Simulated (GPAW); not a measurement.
# BaTe: convergence and level of theory in optics, part 2 of 2

How far do the settings move the optical read-outs of BaTe? The cell comes from an older database entry, whose edges can differ from later determinations, mostly by under a per cent.

GPAW 26.7.0; DFT, LDA, plane-wave PAW (GPAW data sets), scalar-relativistic, RPA, optical limit.

So far, electronic dielectric constant ε∞, mean over x, y and z (by symmetry where fewer were run): step 4 (dielectric function, RPA) 6.24.

The database entry behind the starting cell differs from later determinations by our own check (about 2.5 % short), so it need not match the best structure at ambient conditions.

### Step 6. Fewer bands (continued)

The runs together. Table of Im ε by photon energy; read off at these points:

| photon energy (eV) | base run | fewer bands |
| --- | --- | --- |
| 0.000 | 0 | 0 |
| 0.250 | 0.0191 | 0.0189 |
| 0.500 | 0.0406 | 0.0400 |
| 0.750 | 0.0678 | 0.0668 |
| 1.000 | 0.108 | 0.107 |
| 1.250 | 0.185 | 0.182 |
| 1.500 | 0.446 | 0.438 |
| 1.750 | 1.52 | 1.49 |
| 2.000 | 2.34 | 2.30 |
| 2.250 | 2.75 | 2.69 |
| 2.500 | 2.89 | 2.84 |
| 2.750 | 3.42 | 3.36 |
| 3.000 | 3.60 | 3.55 |
| 3.250 | 4.09 | 4.04 |
| 3.500 | 4.46 | 4.42 |
| 3.750 | 5.40 | 5.34 |
| 4.000 | 5.19 | 5.13 |
| 4.250 | 6.68 | 6.58 |
| 4.290 | 6.86 | 6.78 |
| 4.500 | 5.51 | 5.45 |
| 4.750 | 6.67 | 6.57 |
| 4.934 | 7.41 | 7.31 |
| 5.000 | 7.34 | 7.25 |
| 5.250 | 7.05 | 6.96 |
| 5.367 | 7.42 | 7.34 |
| 5.500 | 6.90 | 6.84 |
| 5.750 | 6.95 | 6.90 |
| 6.000 | 6.80 | 6.74 |
| 6.125 | 7.04 | 7.00 |
| 6.250 | 6.80 | 6.79 |
| 6.500 | 6.17 | 6.18 |
| 6.750 | 5.82 | 5.85 |
| 7.000 | 5.09 | 5.12 |
| 7.250 | 4.09 | 4.15 |
| 7.500 | 2.75 | 2.79 |
| 7.750 | 2.38 | 2.43 |
| 8.000 | 1.85 | 1.89 |
| 8.250 | 1.93 | 2.00 |
| 8.500 | 1.36 | 1.42 |
| 8.750 | 1.23 | 1.29 |
| 9.000 | 1.06 | 1.11 |
| 9.250 | 1.21 | 1.22 |
| 9.500 | 1.70 | 1.71 |
| 9.617 | 1.79 | 1.84 |
| 9.750 | 1.56 | 1.66 |
| 10.000 | 1.14 | 1.22 |
| 10.250 | 1.04 | 1.10 |
| 10.500 | 1.00 | 1.06 |
| 10.750 | 0.859 | 0.936 |
| 11.000 | 0.666 | 0.748 |
| 11.250 | 0.524 | 0.571 |
| 11.500 | 0.548 | - |
| 11.750 | 0.535 | - |
| 12.000 | 0.538 | - |
| 12.250 | 0.682 | - |
| 12.500 | 0.723 | - |
| 12.750 | 0.733 | - |
| 13.000 | 0.741 | - |
| 13.250 | 0.908 | - |
| 13.500 | 0.950 | - |
| 13.750 | 0.959 | - |
| 14.000 | 0.841 | - |
| 14.250 | 0.780 | - |
| 14.500 | 0.794 | - |
| 14.750 | 0.829 | - |

ε∞ goes from 6.24 to 6.20 and the main peak stays at 5.38 eV, at about the same cost with the bands' step included (this step alone took 15 s, against 30 s).

The most distinct maxima of the Im ε (base run) lie at 4.29 and 5.37 eV, the highest at 5.37 eV. 

### Step 7. Long-range kernel, α = 0.2 with scissors of 0.5 eV

The long-range kernel −α/q² adds an attraction of electron and hole with one typed parameter; it suits continuum excitons, not bound series.

This step: DFT, LDA, plane-wave PAW (GPAW data sets), scalar-relativistic, linear-response TDDFT with the long-range kernel, α = 0.2, optical limit (GPAW 26.7.0).

df.py

```python
from gpaw.response.df import DielectricFunction

df = DielectricFunction('full.gpw', frequencies={'type': 'nonlinear', 'domega0': 0.03, 'omega2': 8},
                        ecut=50,
                        eta=0.1,
                        nbands=47,
                        eshift=0.5,
                        txt='df.txt')
for direction in ['x']:
    df.get_dielectric_function(xc='LR0.2', direction=direction, filename=f'df_{direction}.csv')
```

On the command line:

```sh
> OMP_NUM_THREADS=1 python df.py
```

The log of the run:

```text
Using integrator: PointIntegrator
NonLinearFrequencyDescriptor(from 0.000 to 59.487 eV, 487 points)
Nonperiodic BCs:  [False False False]
Using integrator: PointIntegrator
NonLinearFrequencyDescriptor(from 0.000 to 59.487 eV, 487 points)
Nonperiodic BCs:  [False False False]

Calculating chi0 body with:
    Ground state adapter containing:
    Number of spins: 1
    Number of kpoints: 4096
    Number of irreducible kpoints: 145
    Number of completely occupied states: 8
    Number of partially occupied states: 8

    Linear response parametrization:
    q_c: [0.0, 0.0, 0.0]
[...]
Calculating chi0 optical extensions with:
    Ground state adapter containing:
    Number of spins: 1
    Number of kpoints: 4096
    Number of irreducible kpoints: 145
    Number of completely occupied states: 8
    Number of partially occupied states: 8

    Linear response parametrization:
    Number of frequency points: 487
    Planewave cutoff: 50.0
    Number of bands: 47
    Number of planewaves: 59
    Broadening (eta): 0.1
Integrating chi0 head and wings.

Symmetries of q_c:
    Direct symmetries (Uq -> q): 48
    Indirect symmetries (TUq -> q): 0
In total 48 allowed symmetries.

145 groups of equivalent kpoints. 96.4599609375% reduction.

Integral kind: spectral function wings
```

It took 27 s on 1 thread of Arm Neoverse V2, shared host; peak memory 0.33 GiB.

Numbers from this step:

```
electronic dielectric constant ε∞, mean over x, y and z (by symmetry where fewer were run) : 6.116
main peak of Im epsilon, first axis                                                        : 5.438 eV
centre of weight of the strongest loss peak in the window                                  : 11.77 eV
```

The Im ε has structure finer than the step of the table below, so its rows give means over 0.5 eV, whole bins alone (the curve runs from 0 to 15.0 eV). Peaks (eV: height): base run 4.29: 6.87, 5.37: 7.42; long-range kernel, α = 0.2 with scissors of 0.5 eV 4.79: 7.80, 5.42: 8.01.

The runs together. Table of Im ε by photon energy; means over each step:

| photon energy (eV) | base run | long-range kernel, α = 0.2 with scissors of 0.5 eV |
| --- | --- | --- |
| 0.5 | 0.0415 | 0.0292 |
| 1.0 | 0.114 | 0.0690 |
| 1.5 | 0.598 | 0.152 |
| 2.0 | 2.27 | 0.763 |
| 2.5 | 2.96 | 2.85 |
| 3.0 | 3.68 | 3.65 |
| 3.5 | 4.59 | 4.48 |
| 4.0 | 5.49 | 5.51 |
| 4.5 | 6.17 | 6.42 |
| 5.0 | 7.07 | 6.94 |
| 5.5 | 7.08 | 7.63 |
| 6.0 | 6.76 | 7.26 |
| 6.5 | 6.22 | 6.69 |
| 7.0 | 5.05 | 5.86 |
| 7.5 | 2.99 | 4.59 |
| 8.0 | 1.98 | 2.70 |
| 8.5 | 1.45 | 1.84 |
| 9.0 | 1.13 | 1.37 |
| 9.5 | 1.59 | 1.09 |
| 10.0 | 1.19 | 1.55 |
| 10.5 | 0.986 | 1.15 |
| 11.0 | 0.677 | 0.962 |
| 11.5 | 0.541 | 0.662 |
| 12.0 | 0.568 | 0.537 |
| 12.5 | 0.720 | 0.570 |
| 13.0 | 0.774 | 0.725 |
| 13.5 | 0.955 | 0.783 |
| 14.0 | 0.850 | 0.959 |
| 14.5 | 0.803 | 0.850 |

ε∞ goes from 6.24 to 6.12, the main peak goes from 5.38 to 5.44 eV and the centre of weight of the strongest loss peak goes from 11.2 to 11.8 eV, at about the same cost with the bands' step included (this step alone took 27 s, against 30 s). Kernel and scissors change together here, so their effects are mixed.

### Step 8. Runs side by side

Times include the step that made the bands; memory is that of the last step alone.

Times are for 1 thread of Arm Neoverse V2, shared host. The series side by side:

| no. | run | electronic dielectric constant ε∞, mean over x, y and z (by symmetry where fewer were run) | main peak of Im epsilon, first axis (eV) | time | memory (GiB) |
| --- | --- | --- | --- | --- | --- |
| 1 | dielectric function, RPA | 6.240 | 5.376 | 5.8 min | 0.33 |
| 2 | ALDA kernel | 6.646 | 4.943 | 5.9 min | 0.88 |
| 3 | fewer bands | 6.198 | 5.378 | 5.6 min | 0.31 |
| 4 | long-range kernel, α = 0.2 with scissors of 0.5 eV | 6.116 | 5.438 | 5.8 min | 0.33 |

### Step 9. What came out

* electronic dielectric constant ε∞, mean over x, y and z (by symmetry where fewer were run) (RPA): 6.24
* main peak of Im epsilon, first axis: 5.38 eV
* centre of weight of the strongest loss peak in the window, first axis: 11.2 eV

In words: ε∞ moves most in “ALDA kernel” (+6 %) and “long-range kernel, α = 0.2 with scissors of 0.5 eV” (-2 %). It changes by under 1 % in “fewer bands”. On the mesh the gap is 1.24 eV and the least direct gap 1.62 eV, so on this mesh the band edges lie at different points. Across the runs of step 8 the electronic dielectric constant ε∞, mean over x, y and z (by symmetry where fewer were run) runs from 6.12 (long-range kernel, α = 0.2 with scissors of 0.5 eV) to 6.65 (ALDA kernel). In the base spectrum excitons and phonon-assisted transitions are missing; LDA gaps are as a rule too small, which pulls the onset down and ε∞ up. Long-range and bootstrap kernels model the attraction of electron and hole only roughly. Spin-orbit coupling is left out although heavy atoms are present. The sum runs over mesh points, so small or evenly spaced maxima can still be ripples of the mesh.

[Machine, clock and banner lines and Python warnings are left out of the logs.]

[Logs are printed without paths, hosts, clocks, repeated set-up lines and the standing remarks that a program may print on its own settings, such as how far it seeks lower states.]

[Hosts, paths, dates, database ids (printed as entryN), source tags and the programs' standing remarks are cut or masked in the printed files.]
